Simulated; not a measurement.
# YbPd (Pm-3m): phonon inputs changed, part 2 of 2

Aim: a phonon run on YbPd (Pm-3m) at the usual settings, then tests of other inputs against it.

DFT PBEsol, scalar-relativistic, plane waves, PAW.

So far, highest frequency on the path or at a solved wavevector (cm⁻¹): step 3 (phonons on a q mesh) 129.

## 4. Test: a typed displacement of 0.3 Å

The change under test: a typed displacement of 0.3 Å. A short step drowns in force noise and a long one picks up anharmonic terms. Against the base run the input also has finite displacements, to which this key belongs, in place of linear response, in the unit cell and a cap on SCF iterations.

Input file input.yaml:

```yaml
crystal:
  lattice:
    - [3.4243862594, 0.0, 0.0]
    - [0.0, 3.4243862594, 0.0]
    - [0.0, 0.0, 3.4243862594]
  atoms:
    - { symbol: Yb, position: [0.5, 0.5, 0.5] }
    - { symbol: Pd, position: [0.0, 0.0, 0.0] }
kpoints:
  mp_grid: { grid: [12, 12, 12] }
hamiltonian:
  xc: pbesol
scf:
  occupations: { method: methfessel_paxton, width: 0.2 }
  max_iter: 50
output:
  eigenvalues: true
phonons:
  method: fd
  supercell: [1, 1, 1]
  amplitude: 0.3
```

Started as:

```bash
$ dft run input.yaml --threads 8 --pin off --max-ram 14336MiB --backend cpu --events-out ev --progress --plain --runs-dir out
```

Numbers of over 12 decimals in the logs are rounded to 6 here.

The log of the run:

```text
[...]
Crystal: 2 atoms, lattice volume = 40.156 Å³
Basis set: ecut = 420 eV, 751 PW (Γ), exchange–correlation on 48×48×48 points (8 copies of the dense FFT grid, shifted against one another)
Bands: 26, of which v1, the nominal top of the filled ones, is band 21 counted from 1 (20 counted from 0)
Symmetry: 48 space group operations
k-points: 84 of 1728
[...]
SCF iter   1: F=—  HF=-20588.190123 eV  |F-HF|=—  |Δ(HF+E_count)|=         —  Δρ=2.30e-1  dr2=3.21e1  ethr=3.10e-3  ⟨swp⟩=5.2  Hψ=9048  notcnv=0
[...]
SCF iter  13: F=-20584.583801 eV  HF=-20584.583801 eV  |F-HF|=1.46e-10  |Δ(HF+E_count)|=  7.64e-11  S|Δr|=    0.00e0  Δρ=6.41e-7  dr2=1.50e-10  ethr=2.38e-12  ⟨swp⟩=8.0  Hψ=10405  notcnv=0
SCF 1 converged in 13 iterations: F = -20584.583801 eV  dr2 = 1.50e-10
[...]
Symmetry: 6 space group operations
k-points: 189 of 1728 (time reversal used)
[...]
SCF iter  16: F=-20584.425293 eV  HF=-20584.425293 eV  |F-HF|=2.91e-11  |Δ(HF+E_count)|=  5.82e-11  S|Δr|=    0.00e0  Δρ=2.62e-7  dr2=1.45e-11  ethr=1.00e-12  ⟨swp⟩=5.8  Hψ=22825  notcnv=0
SCF 2 converged in 16 iterations: F = -20584.425293 eV  dr2 = 1.45e-11
[...]
SCF iter  16: F=-20584.425293 eV  HF=-20584.425293 eV  |F-HF|=2.55e-11  |Δ(HF+E_count)|=  2.55e-11  S|Δr|=    0.00e0  Δρ=2.11e-7  dr2=1.80e-11  ethr=1.00e-12  ⟨swp⟩=4.9  Hψ=19271  notcnv=0
SCF 3 converged in 16 iterations: F = -20584.425293 eV  dr2 = 1.80e-11
the harmonic batch is solved at displacements of 0.0375 Å and a dr2 threshold of 1.0e-9 eV too, to whose constants those of the typed 0.3 Å and 1.0e-9 eV are held (scf.occupations.method, Limitations)
SCF iter   1: F=—  HF=-20588.190123 eV  |F-HF|=—  |Δ(HF+E_count)|=         —  Δρ=2.30e-1  dr2=3.21e1  ethr=3.10e-3  ⟨swp⟩=5.2  Hψ=9048  notcnv=0
[...]
SCF iter  13: F=-20584.583801 eV  HF=-20584.583801 eV  |F-HF|=1.46e-10  |Δ(HF+E_count)|=  7.64e-11  S|Δr|=    0.00e0  Δρ=6.41e-7  dr2=1.50e-10  ethr=2.38e-12  ⟨swp⟩=8.0  Hψ=10405  notcnv=0
SCF 4 converged in 13 iterations: F = -20584.583801 eV  dr2 = 1.50e-10
[...]
SCF iter  11: F=-20584.581498 eV  HF=-20584.581498 eV  |F-HF|=3.27e-11  |Δ(HF+E_count)|=  7.64e-11  S|Δr|=    0.00e0  Δρ=4.72e-7  dr2=5.06e-11  ethr=1.00e-12  ⟨swp⟩=5.0  Hψ=26212  notcnv=0
SCF 5 converged in 11 iterations: F = -20584.581498 eV  dr2 = 5.06e-11
[...]
SCF iter  13: F=-20584.581498 eV  HF=-20584.581498 eV  |F-HF|=7.28e-12  |Δ(HF+E_count)|=  2.91e-11  S|Δr|=    0.00e0  Δρ=2.40e-7  dr2=1.08e-11  ethr=1.00e-12  ⟨swp⟩=5.5  Hψ=21894  notcnv=0
SCF 6 converged in 13 iterations: F = -20584.581498 eV  dr2 = 1.08e-11
WARN: the harmonic batch is taken at displacements of 0.0375 Å and a dr2 threshold of 1.0e-9 eV from here on, in place of the typed 0.3 Å and 1.0e-9 eV, a step that its levels, its solves or its constants may not bear out (scf.occupations.method, Limitations); of what is allowed (1 % of a squared frequency or a pattern's product, and what the solves leave) the two part by 15.07
[...]
SCF iter   1: F=—  HF=-20588.190123 eV  |F-HF|=—  |Δ(HF+E_count)|=         —  Δρ=2.30e-1  dr2=3.21e1  ethr=3.10e-3  ⟨swp⟩=5.2  Hψ=9048  notcnv=0
[...]
SCF iter  13: F=-20584.583801 eV  HF=-20584.583801 eV  |F-HF|=1.46e-10  |Δ(HF+E_count)|=  7.64e-11  S|Δr|=    0.00e0  Δρ=6.41e-7  dr2=1.50e-10  ethr=2.38e-12  ⟨swp⟩=8.0  Hψ=10405  notcnv=0
SCF 7 converged in 13 iterations: F = -20584.583801 eV  dr2 = 1.50e-10
[...]
SCF iter  11: F=-20584.583226 eV  HF=-20584.583226 eV  |F-HF|=1.46e-11  |Δ(HF+E_count)|=  4.37e-11  S|Δr|=    0.00e0  Δρ=2.11e-7  dr2=1.33e-11  ethr=1.00e-12  ⟨swp⟩=5.0  Hψ=20789  notcnv=0
SCF 8 converged in 11 iterations: F = -20584.583226 eV  dr2 = 1.33e-11
[...]
SCF iter  12: F=-20584.583226 eV  HF=-20584.583226 eV  |F-HF|=7.28e-12  |Δ(HF+E_count)|=  3.27e-11  S|Δr|=    0.00e0  Δρ=1.01e-7  dr2=2.24e-12  ethr=1.00e-12  ⟨swp⟩=5.0  Hψ=20241  notcnv=0
SCF 9 converged in 12 iterations: F = -20584.583226 eV  dr2 = 2.24e-12
the harmonic batch is taken at displacements of 0.01875 Å and a dr2 threshold of 1.0e-9 eV from here on, in place of 0.0375 Å and 1.0e-9 eV, a step that its levels, its solves or its constants may not bear out (scf.occupations.method, Limitations); of what is allowed (1 % of a squared frequency or a pattern's product, and what the solves leave) the two part by 0.17
SCF converged after 13 iterations
[...]
Free energy (F): -20584.583801 eV
[...]
Internal energy: -20584.656191 eV  (E = F + TS)
E sigma→0 (E₀):  -20584.601899 eV
Entropy (-TS):   0.072389 eV (36.195 meV/atom)
Fermi energy:    16.952083 eV
[...]
--- Band table (eV; the first three rows and the last of 84) ---
  k-point 0: bands = [... 17 lower, 16.7362, 16.7362, 16.7362, 16.7669, 19.7405, 19.7405, 24.4433, 24.4433, ... 1 higher]
  k-point 1: bands = [... 17 lower, 16.7275, 16.7439, 16.7439, 16.7746, 19.6697, 19.7347, 23.5062, 23.5062, ... 1 higher]
  k-point 2: bands = [... 17 lower, 16.7323, 16.7658, 16.7658, 16.7963, 19.4720, 19.5999, 22.4796, 22.4796, ... 1 higher]
  k-point 83: bands = [... 17 lower, 16.7250, 16.7250, 16.7250, 16.7947, 16.7947, 16.7947, 21.8151, 25.7288, ... 1 higher]
--- Phonons: 2 displaced members + reference (amplitude 0.01875 Å, Σ member SCF iterations 23) ---
  symmetry images taken by strict's conditions (phonons.symmetry_images: auto; settled by no image being taken that strict refuses)
  ASR residual: 1.164e-4 → 0.000e0 eV/Å²; symmetrization residual: 7.593e-8 eV/Å²
  largest component of a force at the reference: 6.1e-29 eV/Å
  ASR residual per site (eV/Å²): 4.11e-5 1.16e-4
  Γ frequencies (cm⁻¹): 0.00 0.00 0.00 116.23 116.23 116.23
[...]
```

Elapsed: 21 s, on 8 threads of Arm Neoverse V2, shared host; peak memory 0.58 GiB; 2.5 min of CPU time.

This step gave:

```
sum-rule residual before enforcement : 1.16e-4 eV/Å²
```

Patterns of degenerate modes are one choice out of their space. Modes at Γ, with each element's share of the kinetic energy:

```csv
mode,frequency (cm⁻¹),symmetry,Yb %,Pd %
1,0.0,acoustic,62,38
2,0.0,acoustic,62,38
3,0.0,acoustic,62,38
4,116.2,T1u,38,62
5,116.2,T1u,38,62
6,116.2,T1u,38,62
```

With finite displacements and a typed displacement of 0.3 Å in place of linear response, the modes at Γ move by less than 0.1 cm⁻¹. The program judged the typed step too long and went on with 0.01875 Å, as its log says.

## 5. Test: SCF threshold 1e-07 eV

The change under test: SCF threshold 1e-07 eV. Left out, the threshold of a response run is 1e-10 eV or tighter, since second derivatives need a tighter ground state than energies do; the typed value is looser. Against the base run the input also has a 2×2×2 q mesh.

input.yaml, the sections that differ from step 4:

```yaml
scf:
  occupations: { method: methfessel_paxton, width: 0.2 }
  convergence: { dr2_threshold: 1.0e-07 }
phonons:
  method: dfpt
  qmesh: [2, 2, 2]
  temperatures: { t_max: 1000, t_step: 50 }
  qpath:
    path:
      - [[0.0, 0.0, 0.0], [0.0, 0.5, 0.0], [0.5, 0.5, 0.0], [0.0, 0.0, 0.0], [0.5, 0.5, 0.5], [0.0, 0.5, 0.0]]
      - [[0.5, 0.5, 0.5], [0.5, 0.5, 0.0]]
    npoints: 10
# crystal, kpoints, hamiltonian, output: as in step 4
```

The log of the run:

```text
[...]
Crystal: 2 atoms, lattice volume = 40.156 Å³
Basis set: ecut = 420 eV, 751 PW (Γ), exchange–correlation on 48×48×48 points (8 copies of the dense FFT grid, shifted against one another)
Bands: 26, of which v1, the nominal top of the filled ones, is band 21 counted from 1 (20 counted from 0)
Symmetry: 48 space group operations
k-points: 84 of 1728
[...]
SCF iter   1: F=—  HF=-20588.190144 eV  |F-HF|=—  |Δ(HF+E_count)|=         —  Δρ=2.30e-1  dr2=3.21e1  ethr=3.10e-3  ⟨swp⟩=5.2  Hψ=9048  notcnv=0
[...]
SCF iter  11: F=-20584.583801 eV  HF=-20584.583801 eV  |F-HF|=3.24e-8  |Δ(HF+E_count)|=   1.11e-8  S|Δr|=    0.00e0  Δρ=7.00e-6  dr2=1.63e-8  ethr=2.38e-10  ⟨swp⟩=13.7  Hψ=19582  notcnv=0
SCF 1 converged in 11 iterations: F = -20584.583801 eV  dr2 = 1.63e-8
  Residual-converged pass: ⟨swp⟩=1.0  Hψ=2521  notcnv=0  max |occ|·‖R‖ = 7.1e-9 eV (tolerance 1.0e-8 eV)  dr2=1.63e-8  dr2_onsite=4.35e-8  max |Δocc| = 3.2e-11
[...]
SCF iter   2: F=-20584.583801 eV  HF=-20584.583801 eV  |F-HF|=6.88e-9  |Δ(HF+E_count)|=   1.58e-7  S|Δr|=    0.00e0  Δρ=4.33e-6  dr2=7.05e-9  ethr=3.73e-11  ⟨swp⟩=7.5  Hψ=9902  notcnv=0
SCF 2 converged in 2 iterations: F = -20584.583801 eV  dr2 = 7.05e-9
[...]
SCF converged after 11 iterations
[...]
Free energy (F): -20584.583801 eV
[...]
Internal energy: -20584.656189 eV  (E = F + TS)
E sigma→0 (E₀):  -20584.601898 eV
Entropy (-TS):   0.072388 eV (36.194 meV/atom)
Fermi energy:    16.952117 eV
[...]
--- Band table (eV; the first three rows and the last of 84) ---
  k-point 0: bands = [... 17 lower, 16.7363, 16.7363, 16.7363, 16.7669, 19.7405, 19.7405, 24.4433, 24.4433, ... 1 higher]
  k-point 1: bands = [... 17 lower, 16.7275, 16.7439, 16.7439, 16.7747, 19.6697, 19.7347, 23.5061, 23.5061, ... 1 higher]
  k-point 2: bands = [... 17 lower, 16.7323, 16.7658, 16.7658, 16.7963, 19.4719, 19.5999, 22.4796, 22.4796, ... 1 higher]
  k-point 83: bands = [... 17 lower, 16.7250, 16.7250, 16.7250, 16.7947, 16.7947, 16.7947, 21.8151, 25.7288, ... 1 higher]
[...]
ASR residual: 5.320e-3 → 0.000e0 eV/Å²; symmetrization residual: 1.864e-7 eV/Å²
  ASR residual per site (eV/Å²): 1.50e-3 5.32e-3
  Γ frequencies (cm⁻¹): 0.00 0.00 0.00 116.20 116.20 116.20
--- Phonons (arbitrary-q DFPT): 4 irreducible q on the 2×2×2 mesh ---
[...]
interpolated dispersion: 62 rows × 6 modes
[...]
```

Elapsed: 48 s, on 8 threads; peak memory 1.2 GiB.

Numbers from this step:

```
sum-rule residual before enforcement                  : 0.005320 eV/Å²
mean frequency                                        : 87 cm⁻¹
Debye temperature (second moment)                     : 170 K
logarithmic mean frequency                            : 81.6 cm⁻¹
lowest mode on the q mesh (acoustic modes at Γ apart) : 38.42 cm⁻¹
zero-point energy per atom                            : 16.18 meV
vibrational entropy at 300 K                          : 48.55 J/(mol atoms K)
```

Frequencies (cm⁻¹) solved at each irreducible wavevector; negative means imaginary. Frequencies by wavevector, by row:

```csv
q in reciprocal lattice units,star,mode 1,mode 2,mode 3,mode 4,mode 5,mode 6
0 0 0,1,0,0,0,116.2,116.2,116.2
0 0 -0.5,3,64.5,64.5,90.2,94.1,94.1,125.7
0 -0.5 -0.5,3,38.4,38.4,62.3,99,129.2,129.2
-0.5 -0.5 -0.5,1,86.2,86.2,86.2,115.1,115.1,115.1
```

Patterns of degenerate modes are one choice out of their space. The modes at Γ (shares of kinetic energy by element, %):

```csv
mode,frequency (cm⁻¹),symmetry,Yb %,Pd %
1,0.0,acoustic,62,38
2,0.0,acoustic,62,38
3,0.0,acoustic,62,38
4,116.2,T1u,38,62
5,116.2,T1u,38,62
6,116.2,T1u,38,62
```

With SCF threshold 1e-07 eV the modes at Γ move by less than 0.1 cm⁻¹.

## 6. Test: Gaussian smearing 0.3 eV

The change under test: Gaussian smearing 0.3 eV. Smearing changes how the states near the Fermi level or the gap screen a displacement. Against the base run the input also has a 2×2×2 q mesh.

input.yaml, as its differences from that of step 5:

```diff
@@ -13,4 +13,3 @@
 scf:
-  occupations: { method: methfessel_paxton, width: 0.2 }
-  convergence: { dr2_threshold: 1.0e-07 }
+  occupations: { method: gaussian, width: 0.3 }
 output:
```

The log of the run:

```text
[...]
Crystal: 2 atoms, lattice volume = 40.156 Å³
Basis set: ecut = 420 eV, 751 PW (Γ), exchange–correlation on 48×48×48 points (8 copies of the dense FFT grid, shifted against one another)
Bands: 26, of which v1, the nominal top of the filled ones, is band 21 counted from 1 (20 counted from 0)
Symmetry: 48 space group operations
k-points: 84 of 1728
[...]
SCF iter   1: F=—  HF=-20584.747466 eV  |F-HF|=—  |Δ(HF+E_count)|=         —  Δρ=1.45e-2  dr2=1.21e-1  ethr=1.77e-3  ⟨swp⟩=5.1  Hψ=9251  notcnv=0
[...]
SCF iter  10: F=-20584.729606 eV  HF=-20584.729606 eV  |F-HF|=0.00e0  |Δ(HF+E_count)|=    0.00e0  Δρ=1.66e-7  dr2=9.44e-12  ethr=1.00e-12  ⟨swp⟩=9.1  Hψ=13597  notcnv=0
SCF 1 converged in 10 iterations: F = -20584.729606 eV  dr2 = 9.44e-12
[...]
SCF iter   8: F=-20584.729606 eV  HF=-20584.729606 eV  |F-HF|=0.00e0  |Δ(HF+E_count)|=    0.00e0  Δρ=1.53e-9  dr2=9.80e-16  ethr=1.00e-12  ⟨swp⟩=2.2  Hψ=5263  notcnv=0
SCF 2 converged in 8 iterations: F = -20584.729606 eV  dr2 = 9.80e-16
[...]
WARN: eigensolver did not converge (k=83): 1 band(s) unlocked after 20 sweeps at ethr=1.23e-12 eV (storage-precision floor; scheduled 1.00e-12 eV) (lowest unlocked band 25, counted from 0; max residual 5.56e-6 eV among the unlocked bands, 5.56e-6 eV over every band; other slots of this pass that fall short are told together in one closing line; warning suppressed until the next SCF loop or pass starts)
[...]
SCF converged after 10 iterations
Free energy (F): -20584.729606 eV
[...]
Internal energy: -20584.568659 eV  (E = F + TS)
E sigma→0 (E₀):  -20584.649133 eV
Entropy (-TS):   -0.160947 eV (-80.474 meV/atom)
Fermi energy:    17.060697 eV
[...]
--- Band table (eV; the first three rows and the last of 84) ---
  k-point 0: bands = [... 17 lower, 16.5666, 16.5666, 16.5666, 16.6074, 19.7188, 19.7188, 24.3975, 24.3975, ... 1 higher]
  k-point 1: bands = [... 17 lower, 16.5581, 16.5744, 16.5744, 16.6156, 19.6475, 19.7141, 23.4762, 23.4762, ... 1 higher]
  k-point 2: bands = [... 17 lower, 16.5661, 16.5972, 16.5972, 16.6388, 19.4486, 19.5841, 22.4519, 22.4519, ... 1 higher]
  k-point 83: bands = [... 17 lower, 16.5746, 16.5746, 16.5746, 16.6266, 16.6266, 16.6266, 21.8205, 25.7163, ... 1 higher]
[...]
ASR residual: 1.589e-4 → 0.000e0 eV/Å²; symmetrization residual: 1.290e-5 eV/Å²
  ASR residual per site (eV/Å²): 2.58e-5 1.59e-4
  Γ frequencies (cm⁻¹): 0.00 0.00 0.00 117.09 117.09 117.09
--- Phonons (arbitrary-q DFPT): 4 irreducible q on the 2×2×2 mesh ---
[...]
interpolated dispersion: 62 rows × 6 modes
[...]
```

Elapsed: 41 s, on 8 threads; peak memory 1.2 GiB; 4.9 min of CPU time.

Numbers from this step:

* sum-rule residual before enforcement: 1.59e-4 eV/Å²
* highest frequency on the path or at a solved wavevector: 130.2 cm⁻¹
* mean frequency: 88.7 cm⁻¹
* Debye temperature (second moment): 173 K
* logarithmic mean frequency: 83.6 cm⁻¹
* highest optical mode at the zone centre (no LO-TO term): 117.1 cm⁻¹
* lowest optical zone-centre mode: 117.1 cm⁻¹
* lowest mode on the q mesh (acoustic modes at Γ apart): 42.88 cm⁻¹
* zero-point energy per atom: 16.5 meV
* heat capacity at 300 K: 24.53 J/(mol atoms K)
* vibrational entropy at 300 K: 47.93 J/(mol atoms K)

Frequencies (cm⁻¹) solved at each irreducible wavevector; negative means imaginary. Frequencies by wavevector, by row:

```csv
q in reciprocal lattice units,star,mode 1,mode 2,mode 3,mode 4,mode 5,mode 6
0 0 0,1,0,0,0,117.1,117.1,117.1
0 0 -0.5,3,65.9,65.9,92.4,95.5,95.5,128
0 -0.5 -0.5,3,42.9,42.9,64.5,99.8,129.9,129.9
-0.5 -0.5 -0.5,1,87.1,87.1,87.1,117.1,117.1,117.1
```

Patterns of degenerate modes are one choice out of their space. The modes at Γ (shares of kinetic energy by element, %):

```csv
mode,frequency (cm⁻¹),symmetry,Yb %,Pd %
1,0.0,acoustic,62,38
2,0.0,acoustic,62,38
3,0.0,acoustic,62,38
4,117.1,T1u,38,62
5,117.1,T1u,38,62
6,117.1,T1u,38,62
```

With Gaussian smearing 0.3 eV the modes at Γ move by up to 0.9 cm⁻¹.

## 7. Outcome

```yaml
highest_optical_mode_at_the_zone_centre_no_lo_to_term_base: 116 cm⁻¹
lowest_optical_zone_centre_mode_base: 116 cm⁻¹
highest_optical_mode_at_the_zone_centre_no_lo_to_term_a_typed_displacement_of_0p3_a: 116 cm⁻¹
lowest_optical_zone_centre_mode_a_typed_displacement_of_0p3_a: 116 cm⁻¹
highest_optical_mode_at_the_zone_centre_no_lo_to_term_scf_threshold_1e_07_ev: 116 cm⁻¹
lowest_optical_zone_centre_mode_scf_threshold_1e_07_ev: 116 cm⁻¹
highest_optical_mode_at_the_zone_centre_no_lo_to_term_gaussian_smearing_0p3_ev: 117 cm⁻¹
lowest_optical_zone_centre_mode_gaussian_smearing_0p3_ev: 117 cm⁻¹
```

**Reading.** With finite displacements and a typed displacement of 0.3 Å in place of linear response, the modes at Γ move by less than 0.1 cm⁻¹. The program judged the typed step too long and went on with 0.01875 Å, as its log says. With SCF threshold 1e-07 eV the modes at Γ move by less than 0.1 cm⁻¹. With Gaussian smearing 0.3 eV the modes at Γ move by up to 0.9 cm⁻¹. With no gap, or one that is small against the smearing, the frequencies hang on the k mesh and the smearing, most of all near Kohn anomalies. The phonon runs are without spin polarisation, although Yb often carries a moment. The 4f shell is treated without a U, so valence and screening may be off. Spin-orbit coupling is left out, which can matter for the heavy elements here. These are harmonic frequencies at zero temperature: anharmonic shifts, linewidths and thermal expansion are left out.

[Logs are printed without paths, hosts, clocks, repeated set-up lines and the standing remarks that a program may print on its own settings, such as how far it seeks lower states.]

[Hosts, paths, dates, database ids (printed as entryN), source tags and the programs' standing remarks are cut or masked in the printed files.]
